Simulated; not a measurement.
Two systems, one method.

**A.** SiC (Moissanite 3C, F-43m), space group F-43m.

```xyz
2
Lattice="0.0000 2.1645 2.1645 2.1645 0.0000 2.1645 2.1645 2.1645 0.0000" Properties=species:S:1:pos:R:3 pbc="T T T"
Si    0.0000    0.0000    0.0000
C     1.0823    1.0823    1.0823
```

Computed with an electronic-structure code: DFT LDA, scalar-relativistic, plane waves, PAW; PAW set soft_1. Run with cutoff 420 eV, 12×12×12 k-mesh, 2×2×2 q-mesh, fixed occupations, PAW set soft 1. The PAW files were made for PBE and serve the other functionals too.

**B.** KF (Pm-3m), space group Pm-3m.

It takes space group Pm-3m (No. 221, cubic). The conventional cell has a = 3.083 Å, b = 3.083 Å, c = 3.083 Å, α = 90.00°, β = 90.00°, γ = 90.00°. Nearest to K lie 8 F at 2.67 Å. Nearest to F lie 8 K at 2.67 Å. Farther neighbours and most contacts between anions are not listed.

```
K F
1.0
     3.08319    0.00000    0.00000
     0.00000    3.08319    0.00000
     0.00000    0.00000    3.08319
K F
1 1
Direct
  0.00000 0.00000 0.00000
  0.50000 0.50000 0.50000
```

Method: DFT LDA, scalar-relativistic, plane waves, PAW; PAW set soft_1.

Q: Which has the larger highest frequency on the path, and by how much?

Light atoms and short, stiff bonds raise frequencies, and A has the lighter lightest atom (12.0 u against 19.0 u) and the shorter bonds (1.87 Å against 2.67 Å). A: 973 cm⁻¹, against 337 cm⁻¹ for B. The difference is 636 cm⁻¹, a factor of 2.9. The masses of the lightest atoms alone would give about √(19.0/12.0) = 1.3; stiffer bonds give the rest.

For A:

Interpolated from a 2×2×2 q mesh, rough between the solved points, with the LO-TO term (at Γ the limit along the path; where Γ stands inside the path, tables give the limit on arrival). Phonon branches along the path, in cm⁻¹:

```csv
point,branch 1,branch 2,branch 3,branch 4,branch 5,branch 6
Γ,0,0,0,798,798,973
halfway,252,252,409,781,781,921
X,365,365,635,767,767,830
halfway,359,399,618,767,771,824
U,339,465,575,768,774,815
jump to K,339,465,575,768,774,815
halfway,206,310,425,782,788,898
Γ,0,0,0,798,798,973
halfway,181,181,402,786,786,924
L,260,260,616,772,772,840
halfway,310,398,580,772,782,817
W,392,467,551,768,778,806
halfway,378,406,603,768,773,818
X,365,365,635,767,767,830
```

The phonon branches as a text plot (rows in cm⁻¹):

```
    953 |******                   **********
    912 |      **               **          **
    872 |        ***           *              **
    831 |           ***********                 ********    *****
    791 |*********     ****************************************
    750 |         ***********                            ********
    710 |
    669 |
    629 |           ****                         ***          ***
    588 |         **    ***                    **   ***     **
    547 |        *         **                          *****
    507 |                  * **               *
    466 |       *        ** *  *             *          ****
    426 |      *        *    ** *                      *    **
    385 |             **       *            *         *  ********
    345 |    **   *********      *         *         * **
    304 |       **         **   *                  ****
    264 |   *  *             **  ***      *    ******
    223 |    **                **            **
    182 |  *                     ****    *  *
    142 |   *                     ***      *
    101 | **                        **  * *
     61 | *                          *   *
     20 |*                            ***
         Γ           X  U|K            Γ         L        W     X
```

For B:

The phonon branches at the labelled points (cm⁻¹):

| point | branch 1 | branch 2 | branch 3 | branch 4 | branch 5 | branch 6 |
| --- | --- | --- | --- | --- | --- | --- |
| Γ | 0 | 0 | 0 | 181 | 181 | 337 |
| halfway | 56 | 56 | 150 | 170 | 170 | 325 |
| X | 87 | 87 | 155 | 155 | 234 | 295 |
| halfway | 78 | 147 | 150 | 195 | 213 | 260 |
| M | 68 | 138 | 183 | 183 | 231 | 231 |
| halfway | 66 | 129 | 160 | 162 | 211 | 282 |
| Γ | 0 | 0 | 0 | 181 | 181 | 337 |
| halfway | 129 | 129 | 166 | 200 | 200 | 253 |
| R | 172 | 172 | 172 | 230 | 230 | 230 |
| halfway | 135 | 146 | 184 | 191 | 208 | 244 |
| X | 87 | 87 | 155 | 155 | 234 | 295 |
| jump to R | 172 | 172 | 172 | 230 | 230 | 230 |
| halfway | 132 | 177 | 177 | 190 | 230 | 230 |
| M | 68 | 138 | 183 | 183 | 231 | 231 |

```
    330 |****                   ****
    316 |    **                *    *
    302 |      **             *      **                  *
    288 |        **          *                         **
    274 |          *                   *              *
    260 |                  **           *            *
    246 |           **    *                         *
    232 |      ****   ****               ***********   **********
    218 |          ***    ****             **    ***  *    *
    203 |     *     *         *         ***       ****      *
    189 |          * ******    ***  ****           ***       *  *
    175 |*****    *  ** ** **  *****     **********  **   ******
    161 |    *****  *     *  **         *  **    ***  **** *  *
    147 |   *     ****   ****          * **        **       *  **
    133 |          *  ***    **         *           **       *
    119 |         *                  **              **
    105 |                     **       *              **      *
     91 |  *   ***                   **                ***
     77 |     *   ****   ****  **   *                          **
     63 | * **        ***    ** *   *
     49 |                      *   *
     35 |* *                    ** *
     21 | *                      *
      7 |*                        *
         Γ      X      M          Γ            R        X|R     M
```

What the underlying runs cost (DFPT phonons, LDA, 2 atoms, k-mesh 12×12×12, cutoff 420 eV, q-mesh 2×2×2), all on 4 threads of Arm Neoverse V2, shared host:

| formula | wall time |
| --- | --- |
| KF | 19 s |
| SiC | 13 s |

[Logs are printed without paths, hosts, clocks, repeated set-up lines and the standing remarks that a program may print on its own settings, such as how far it seeks lower states.]

[Hosts, paths, dates, database ids (printed as entryN), source tags and the programs' standing remarks are cut or masked in the printed files.]
